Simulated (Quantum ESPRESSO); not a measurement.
## NaNiO2: energy against a fixed spin moment

How stiff is the total moment of NaNiO2, and does E(M) have further minima?

Calculated with Quantum ESPRESSO 7.5; PBE; plane waves with GBRV 1.5 PBE potentials, no spin-orbit coupling.

## Step 1: The starting structure

Symmetry: C2/m, No. 12, monoclinic system. The conventional cell has a = 5.330 Å, b = 2.860 Å, c = 5.590 Å, α = 90.00°, β = 110.50°, γ = 90.00°. Nearest to Na lie 6 O at 2.29 to 2.34 Å. Nearest to Ni lie 6 O at 1.95 to 2.17 Å. Nearest to O lie 3 Ni at 1.95 to 2.17 Å and 3 Na at 2.29 to 2.34 Å. Farther neighbours and most contacts between anions are not listed.

The cell comes from the Crystallography Open Database.

## Step 2: The free run

ASE passes magmoms on as starting_magnetization. pw.x reads values of 1 or more as Bohr magnetons; where all are smaller, it reads them as fractions of the valence charge.

pw.py reads:

```python
from ase import Atoms
from ase.calculators.espresso import Espresso, EspressoProfile

atoms = Atoms(['Na', 'Ni', 'O', 'O'],
    cell=[[2.665, -1.43, 0.0],
         [2.665, 1.43, 0.0],
         [-1.95765926, 0.0, 5.23599754]],
    scaled_positions=[[0.5, 0.5, 0.5],
         [0.0, 0.0, 0.0],
         [0.278, 0.278, 0.795],
         [0.722, 0.722, 0.205]],
    pbc=True,
    magmoms=[0.0, 2.0, 0.0, 0.0])
input_data = {
    'control': {'calculation': 'scf', 'prefix': 'pwscf', 'outdir': './tmp', 'disk_io': 'nowf', 'tprnfor': True, 'tstress': True},
    'system': {'ecutwfc': 40.0, 'ecutrho': 280.0, 'nbnd': 29, 'occupations': 'smearing', 'smearing': 'fd', 'degauss': 0.00734986, 'nspin': 2},
    'electrons': {'conv_thr': 8e-09, 'electron_maxstep': 150, 'mixing_beta': 0.3},
}
atoms.calc = Espresso(
    profile=EspressoProfile(command='mpirun -n 2 pw.x -nk 2', pseudo_dir='pseudo'),
    pseudopotentials={'O': 'o_pbe_v1.2.uspp.F.UPF', 'Ni': 'ni_pbe_v1.4.uspp.F.UPF', 'Na': 'na_pbe_v1.5.uspp.F.UPF'},
    input_data=input_data,
    kpts=(8, 8, 4),
    koffset=(0, 0, 0))
energy = atoms.get_potential_energy(force_consistent=True)
print(f'free energy: {energy:.6f} eV')
print('site moments (muB):', atoms.get_magnetic_moments().round(3))
```

espresso.pwi reads:

```
&CONTROL
   calculation      = 'scf'
   tstress          = .true.
   tprnfor          = .true.
   outdir           = './tmp'
   prefix           = 'pwscf'
   disk_io          = 'nowf'
   pseudo_dir       = 'pseudo'
/
&SYSTEM
   nbnd             = 29
   ecutwfc          = 40.0
   ecutrho          = 280.0
   occupations      = 'smearing'
   degauss          = 0.00734986
   smearing         = 'fd'
   nspin            = 2
   starting_magnetization(1) = 0.0
   starting_magnetization(2) = 2.0
   starting_magnetization(3) = 0.0
   ntyp             = 3
   nat              = 4
   ibrav            = 0
/
&ELECTRONS
   electron_maxstep = 150
   conv_thr         = 8e-09
   mixing_beta      = 0.3
/
&IONS
/
&CELL
/
&FCP
/
&RISM
/
ATOMIC_SPECIES
Na  22.98976928 na_pbe_v1.5.uspp.F.UPF
Ni  58.6934 ni_pbe_v1.4.uspp.F.UPF
O  15.999 o_pbe_v1.2.uspp.F.UPF

K_POINTS automatic
8 8 4  0 0 0

CELL_PARAMETERS angstrom
2.66500000000000 -1.43000000000000 0.00000000000000
2.66500000000000 1.43000000000000 0.00000000000000
-1.95765926000000 0.00000000000000 5.23599754000000

ATOMIC_POSITIONS angstrom
Na  1.6861703700 0.0000000000 2.6179987700  
Ni  0.0000000000 0.0000000000 0.0000000000  
O  -0.0745991117 0.0000000000 4.1626180443  
O  3.4469398517 -0.0000000000 1.0733794957
```

Started as:

```sh
OMP_NUM_THREADS=1 python3 pw.py > pw.log
```

What it wrote:

```text
free energy: -6847.095045 eV
site moments (muB): [0.004 0.723 0.114 0.114]

--- espresso.pwo ---
Program PWSCF v.7.5 starts

Warning: card &CELL ignored
Warning: card &FCP ignored
Warning: card &RISM ignored

     Message from routine setup:
     using ibrav=0 with symmetry is DISCOURAGED, use correct ibrav instead

     K-points division:     npool     =       2
     Subspace diagonalization in iterative solution of the eigenvalue problem:

     G-vector sticks info
     --------------------
     sticks:   dense  smooth     PW     G-vecs:    dense   smooth      PW
     Sum         613     343    117                21345     9199    1841

     Using Slab Decomposition

     bravais-lattice index     =            0
     lattice parameter (alat)  =       5.7153  a.u.
     unit-cell volume          =     269.3142 (a.u.)^3
     number of atoms/cell      =            4
     number of atomic types    =            3
     number of electrons       =        39.00
     number of Kohn-Sham states=           29
     kinetic-energy cutoff     =      40.0000  Ry
     charge density cutoff     =     280.0000  Ry
     scf convergence threshold =      8.0E-09
     mixing beta               =       0.3000
     number of iterations used =            8  plain     mixing
     Exchange-correlation= SLA  PW   PBE  PBE
                           (   1   4   3   4   0   0   0)

     celldm(1)=   5.715328  celldm(2)=   0.000000  celldm(3)=   0.000000
     celldm(4)=   0.000000  celldm(5)=   0.000000  celldm(6)=   0.000000

     crystal axes: (cart. coord. in units of alat)
               a(1) = (   0.881160  -0.472818   0.000000 )
               a(2) = (   0.881160   0.472818   0.000000 )
               a(3) = (  -0.647284   0.000000   1.731239 )

     reciprocal axes: (cart. coord. in units 2 pi/alat)
               b(1) = (  0.567434 -1.057490  0.212155 )
               b(2) = (  0.567434  1.057490  0.212155 )
               b(3) = ( -0.000000  0.000000  0.577621 )

     PseudoPot. # 1 for Na read from file:
     na_pbe_v1.5.uspp.F.UPF
     Pseudo is Ultrasoft, Zval =  9.0
     Generated by new atomic code, or converted to UPF format
     Using radial grid of  819 points,  5 beta functions with:
                l(1) =   0
                l(2) =   0
                l(3) =   1
                l(4) =   1
                l(5) =   2
     Q(r) pseudized with  8 coefficients,  rinner =    1.250   1.250   1.250
                                                       1.250   1.250

     PseudoPot. # 2 for Ni read from file:
     ni_pbe_v1.4.uspp.F.UPF
     Pseudo is Ultrasoft + core correction, Zval = 18.0
     Generated by new atomic code, or converted to UPF format
     Using radial grid of  865 points,  6 beta functions with:
                l(1) =   0
                l(2) =   0
                l(3) =   1
                l(4) =   1
                l(5) =   2
                l(6) =   2
     Q(r) pseudized with 10 coefficients,  rinner =    0.980   0.980   0.980
                                                       0.980   0.980

     PseudoPot. # 3 for O  read from file:
     o_pbe_v1.2.uspp.F.UPF
     Pseudo is Ultrasoft + core correction, Zval =  6.0
     Generated by new atomic code, or converted to UPF format
     Using radial grid of  737 points,  5 beta functions with:
                l(1) =   0
                l(2) =   0
                l(3) =   1
                l(4) =   1
                l(5) =   2
     Q(r) pseudized with  8 coefficients,  rinner =    0.900   0.900   0.900
                                                       0.900   0.900

     atomic species   valence    mass     pseudopotential
     Na                9.00    22.98977     Na( 1.00)
     Ni               18.00    58.69340     Ni( 1.00)
     O                 6.00    15.99900     O ( 1.00)

     Starting magnetic structure
     atomic species   magnetization
     Na              0.000
     Ni              0.111
     O               0.000

      4 Sym. Ops., with inversion, found

   Cartesian axes

     site n.     atom                  positions (alat units)
         1        Na     tau(   1) = (   0.5575183   0.0000000   0.8656197  )
         2        Ni     tau(   2) = (   0.0000000   0.0000000   0.0000000  )
         3        O      tau(   3) = (  -0.0246656   0.0000000   1.3763353  )
         4        O      tau(   4) = (   1.1397022  -0.0000000   0.3549041  )

     number of k points=    78  Fermi-Dirac smearing, width (Ry)=  0.0073
                       cart. coord. in units 2pi/alat
        k(    1) = (   0.0000000   0.0000000   0.0000000), wk =   0.0039062
        k(    2) = (   0.0000000   0.0000000   0.1444052), wk =   0.0078125
        k(    3) = (   0.0000000   0.0000000  -0.2888104), wk =   0.0039062
        k(    4) = (   0.0709292   0.1321863   0.0265193), wk =   0.0156250
        k(    5) = (   0.0709292   0.1321863   0.1709246), wk =   0.0156250
        [... 73 further k-points ...]

     Dense  grid:    21345 G-vectors     FFT dimensions: (  32,  32,  60)

     Smooth grid:     9199 G-vectors     FFT dimensions: (  24,  24,  45)

     Check: negative core charge=   -0.000009
     Generating pointlists ...
     new r_m :   0.3125 (alat units)  1.7858 (a.u.) for type    1
     new r_m :   0.2662 (alat units)  1.5212 (a.u.) for type    2
     new r_m :   0.2662 (alat units)  1.5212 (a.u.) for type    3

     Initial potential from superposition of free atoms

     starting charge      36.9937, renormalised to      39.0000
     Starting wfcs are   26 randomized atomic wfcs +    3 random wfcs

     Self-consistent Calculation

     iteration #  1     ecut=    40.00 Ry     beta= 0.30
     Davidson diagonalization with overlap
     ethr =  1.00E-02,  avg # of iterations =  5.3

     total energy              =    -498.89436727 Ry
     estimated scf accuracy    <      14.34156648 Ry

     total magnetization       =     1.62 Bohr mag/cell
     absolute magnetization    =     1.71 Bohr mag/cell

     iteration #  2     ecut=    40.00 Ry     beta= 0.30
     Davidson diagonalization with overlap
     ethr =  1.00E-02,  avg # of iterations =  2.9

     total energy              =    -502.38630052 Ry
     estimated scf accuracy    <      10.25215190 Ry

     total magnetization       =     0.23 Bohr mag/cell
     absolute magnetization    =     0.26 Bohr mag/cell

     iteration #  3     ecut=    40.00 Ry     beta= 0.30
     Davidson diagonalization with overlap
     ethr =  1.00E-02,  avg # of iterations =  2.0

     total energy              =    -503.22544410 Ry
     estimated scf accuracy    <       0.19705897 Ry

     total magnetization       =     1.00 Bohr mag/cell
     absolute magnetization    =     1.03 Bohr mag/cell

     [... further iterations left out ...]

     iteration # 11     ecut=    40.00 Ry     beta= 0.30
     Davidson diagonalization with overlap
     ethr =  6.60E-09,  avg # of iterations =  2.0

     total energy              =    -503.25224501 Ry
     estimated scf accuracy    <       0.00000159 Ry

     total magnetization       =     1.00 Bohr mag/cell
     absolute magnetization    =     1.03 Bohr mag/cell

     iteration # 12     ecut=    40.00 Ry     beta= 0.30
     Davidson diagonalization with overlap
     ethr =  4.07E-09,  avg # of iterations =  1.0

     total energy              =    -503.25224640 Ry
     estimated scf accuracy    <       0.00000020 Ry

     total magnetization       =     1.00 Bohr mag/cell
     absolute magnetization    =     1.03 Bohr mag/cell

     iteration # 13     ecut=    40.00 Ry     beta= 0.30
     Davidson diagonalization with overlap
     ethr =  5.24E-10,  avg # of iterations =  2.0

     total energy              =    -503.25224703 Ry
     estimated scf accuracy    <       0.00000001 Ry

     total magnetization       =     1.00 Bohr mag/cell
     absolute magnetization    =     1.03 Bohr mag/cell

     iteration # 14     ecut=    40.00 Ry     beta= 0.30
     Davidson diagonalization with overlap
     ethr =  3.78E-11,  avg # of iterations =  2.0

     Magnetic moment per site  (integrated on atomic sphere of radius R)
     atom   1 (R=0.312)  charge=  7.9743  magn=  0.0041
     atom   2 (R=0.266)  charge= 15.2918  magn=  0.7227
     atom   3 (R=0.266)  charge=  5.3150  magn=  0.1144
     atom   4 (R=0.266)  charge=  5.3150  magn=  0.1144

     End of self-consistent calculation

     Number of k-points >= 100: set verbosity='high' to print the bands.

     the Fermi energy is     9.4500 ev

!    total energy              =    -503.25224759 Ry
     estimated scf accuracy    <          2.0E-09 Ry
     smearing contrib. (-TS)   =      -0.00285566 Ry
     internal energy E=F+TS    =    -503.24939193 Ry

     The total energy is F=E-TS. E is the sum of the following terms:
     one-electron contribution =    -345.52388913 Ry
     hartree contribution      =     191.64137461 Ry
     xc contribution           =     -64.49928023 Ry
     ewald contribution        =    -284.86759719 Ry

     total magnetization       =     1.00 Bohr mag/cell
     absolute magnetization    =     1.03 Bohr mag/cell

     convergence has been achieved in  14 iterations

     Forces acting on atoms (cartesian axes, Ry/au):

     atom    1 type  1   force =     0.00000000    0.00000000    0.00000000
     atom    2 type  2   force =     0.00000000    0.00000000    0.00000000
     atom    3 type  3   force =     0.00926071    0.00000000    0.03484838
     atom    4 type  3   force =    -0.00926071   -0.00000000   -0.03484838

     Total force =     0.050994     Total SCF correction =     0.000091

     Computing stress (Cartesian axis) and pressure

          total   stress  (Ry/bohr**3)                   (kbar)     P=      -13.78
  -0.00000431   0.00000000  -0.00006648           -0.63        0.00       -9.78
  -0.00000000  -0.00006093  -0.00000000           -0.00       -8.96       -0.00
  -0.00006648   0.00000000  -0.00021569           -9.78        0.00      -31.73

=------------------------------------------------------------------------------=
   JOB DONE.
=------------------------------------------------------------------------------=
```

It took 36 s on 2 MPI ranks of Intel Xeon 6975P-C (Granite Rapids), shared host; peak memory 0.37 GiB; 71 s of CPU time.

Spin moment in the atom's sphere by atom:

```
atom  spin moment in the atom's sphere (μB)
 Na1                                  0.004
 Ni2                                  0.723
  O3                                  0.114
  O4                                  0.114
```

Numbers from this step:

| Quantity | Value |
| --- | --- |
| smearing term TS | 0.03885 eV |
| pressure | -1.377 GPa |
| magnetization | 0.996 μB |
| absolute magnetization | 1.03 μB |
| final state | ferromagnetic |

## Step 3: Moment fixed at 0 μB

The two spin channels are filled to separate Fermi energies, so that the total moment meets the target. Half of the up one less the down one is the slope dE/dM.

pw.py, as its differences from that of step 2:

```diff
@@ -12,6 +12,6 @@
     pbc=True,
-    magmoms=[0.0, 2.0, 0.0, 0.0])
+    magmoms=[0.0, 0.1, 0.0, 0.0])
 input_data = {
     'control': {'calculation': 'scf', 'prefix': 'pwscf', 'outdir': './tmp', 'disk_io': 'nowf', 'tprnfor': True, 'tstress': True},
-    'system': {'ecutwfc': 40.0, 'ecutrho': 280.0, 'nbnd': 29, 'occupations': 'smearing', 'smearing': 'fd', 'degauss': 0.00734986, 'nspin': 2},
+    'system': {'ecutwfc': 40.0, 'ecutrho': 280.0, 'nbnd': 29, 'occupations': 'smearing', 'smearing': 'fd', 'degauss': 0.00734986, 'nspin': 2, 'tot_magnetization': 0.0},
     'electrons': {'conv_thr': 8e-09, 'electron_maxstep': 150, 'mixing_beta': 0.3},
```

espresso.pwi, as its differences from that of step 2:

```diff
@@ -11,2 +11,3 @@
    nbnd             = 29
+   tot_magnetization = 0.0
    ecutwfc          = 40.0
@@ -18,3 +19,3 @@
    starting_magnetization(1) = 0.0
-   starting_magnetization(2) = 2.0
+   starting_magnetization(2) = 0.1
    starting_magnetization(3) = 0.0
```

Started as:

```sh
OMP_NUM_THREADS=1 python3 pw.py > pw.log
```

What it wrote:

```text
     [... lines left out ...]
free energy: -6846.977088 eV
site moments (muB): [-0. -0.  0.  0.]
--- espresso.pwo ---
Program PWSCF v.7.5 starts
     [... lines left out ...]
     number of atoms/cell      =            4
     [... lines left out ...]
     number of electrons       =        39.00 (up:  19.50, down:  19.50)
     number of Kohn-Sham states=           29
     kinetic-energy cutoff     =      40.0000  Ry
     charge density cutoff     =     280.0000  Ry
     scf convergence threshold =      8.0E-09
     [... lines left out ...]
      4 Sym. Ops., with inversion, found
     [... lines left out ...]
     number of k points=    78  Fermi-Dirac smearing, width (Ry)=  0.0073
     [... lines left out ...]
     iteration # 16     ecut=    40.00 Ry     beta= 0.30
     [... lines left out ...]
     Magnetic moment per site  (integrated on atomic sphere of radius R)
     atom   1 (R=0.312)  charge=  7.9750  magn= -0.0000
     atom   2 (R=0.266)  charge= 15.3033  magn= -0.0000
     atom   3 (R=0.266)  charge=  5.3087  magn=  0.0000
     atom   4 (R=0.266)  charge=  5.3087  magn=  0.0000
     [... lines left out ...]
     the spin up/dw Fermi energies are     9.6619    9.6617 ev
!    total energy              =    -503.24357792 Ry
     estimated scf accuracy    <          3.1E-09 Ry
     smearing contrib. (-TS)   =      -0.00908802 Ry
     [... lines left out ...]
     total magnetization       =    -0.00 Bohr mag/cell
     absolute magnetization    =     0.00 Bohr mag/cell
     convergence has been achieved in  16 iterations
     [... lines left out ...]
     Total force =     0.055460     Total SCF correction =     0.000043
     [... lines left out ...]
          total   stress  (Ry/bohr**3)                   (kbar)     P=      -14.89
     [... lines left out ...]
```

The job ended after 38 s (2 MPI ranks; peak memory 0.37 GiB).

This step gave:

```yaml
magnetization: 0 μB
absolute_magnetization: 0 μB
half_the_difference_of_the_two_fermi_energies: 0.1 meV
largest_moment: 0 μB
```

## Step 4: Moment fixed at 0.266 μB

pw.py, as its differences from that of step 3:

```diff
@@ -12,6 +12,6 @@
     pbc=True,
-    magmoms=[0.0, 0.1, 0.0, 0.0])
+    magmoms=[0.0, 0.266, 0.0, 0.0])
 input_data = {
     'control': {'calculation': 'scf', 'prefix': 'pwscf', 'outdir': './tmp', 'disk_io': 'nowf', 'tprnfor': True, 'tstress': True},
-    'system': {'ecutwfc': 40.0, 'ecutrho': 280.0, 'nbnd': 29, 'occupations': 'smearing', 'smearing': 'fd', 'degauss': 0.00734986, 'nspin': 2, 'tot_magnetization': 0.0},
+    'system': {'ecutwfc': 40.0, 'ecutrho': 280.0, 'nbnd': 29, 'occupations': 'smearing', 'smearing': 'fd', 'degauss': 0.00734986, 'nspin': 2, 'tot_magnetization': 0.266},
     'electrons': {'conv_thr': 8e-09, 'electron_maxstep': 150, 'mixing_beta': 0.3},
```

Started as:

```sh
OMP_NUM_THREADS=1 python3 pw.py > pw.log
```

What it wrote:

```text
     [... lines left out ...]
free energy: -6846.989476 eV
site moments (muB): [0.001 0.198 0.029 0.029]
--- espresso.pwo ---
Program PWSCF v.7.5 starts
     [... lines left out ...]
     number of atoms/cell      =            4
     [... lines left out ...]
     number of electrons       =        39.00 (up:  19.63, down:  19.37)
     number of Kohn-Sham states=           29
     kinetic-energy cutoff     =      40.0000  Ry
     charge density cutoff     =     280.0000  Ry
     scf convergence threshold =      8.0E-09
     [... lines left out ...]
      4 Sym. Ops., with inversion, found
     [... lines left out ...]
     number of k points=    78  Fermi-Dirac smearing, width (Ry)=  0.0073
     [... lines left out ...]
     iteration # 17     ecut=    40.00 Ry     beta= 0.30
     [... lines left out ...]
     Magnetic moment per site  (integrated on atomic sphere of radius R)
     atom   1 (R=0.312)  charge=  7.9750  magn=  0.0007
     atom   2 (R=0.266)  charge= 15.3022  magn=  0.1981
     atom   3 (R=0.266)  charge=  5.3092  magn=  0.0291
     atom   4 (R=0.266)  charge=  5.3092  magn=  0.0291
     [... lines left out ...]
     the spin up/dw Fermi energies are     9.5654    9.7474 ev
!    total energy              =    -503.24448842 Ry
     estimated scf accuracy    <          7.8E-10 Ry
     smearing contrib. (-TS)   =      -0.00855658 Ry
     [... lines left out ...]
     total magnetization       =     0.27 Bohr mag/cell
     absolute magnetization    =     0.28 Bohr mag/cell
     convergence has been achieved in  17 iterations
     [... lines left out ...]
     Total force =     0.055053     Total SCF correction =     0.000027
     [... lines left out ...]
          total   stress  (Ry/bohr**3)                   (kbar)     P=      -14.79
     [... lines left out ...]
```

Run time: 45 s. Hardware: 2 MPI ranks; peak memory 0.37 GiB.

Spin moment in the atom's sphere by atom:

```
atom  spin moment in the atom's sphere (μB)
 Na1                                  0.001
 Ni2                                  0.198
  O3                                  0.029
  O4                                  0.029
```

This step gave:

* magnetization: 0.266 μB
* absolute magnetization: 0.281 μB
* half the difference of the two Fermi energies: -91 meV

[end of part 1 of 2]

[Logs and program files are shortened in this print: banners, set-up blocks, solver, clock and traceback lines can be left out without a mark of their own.]

[Logs are printed without paths, hosts, clocks, repeated set-up lines and the standing remarks that a program may print on its own settings, such as how far it seeks lower states.]

[Hosts, paths, dates, database ids (printed as entryN), source tags and the programs' standing remarks are cut or masked in the printed files.]

[Where a cell is said to come from a database of computed structures, the database is the Materials Project.]
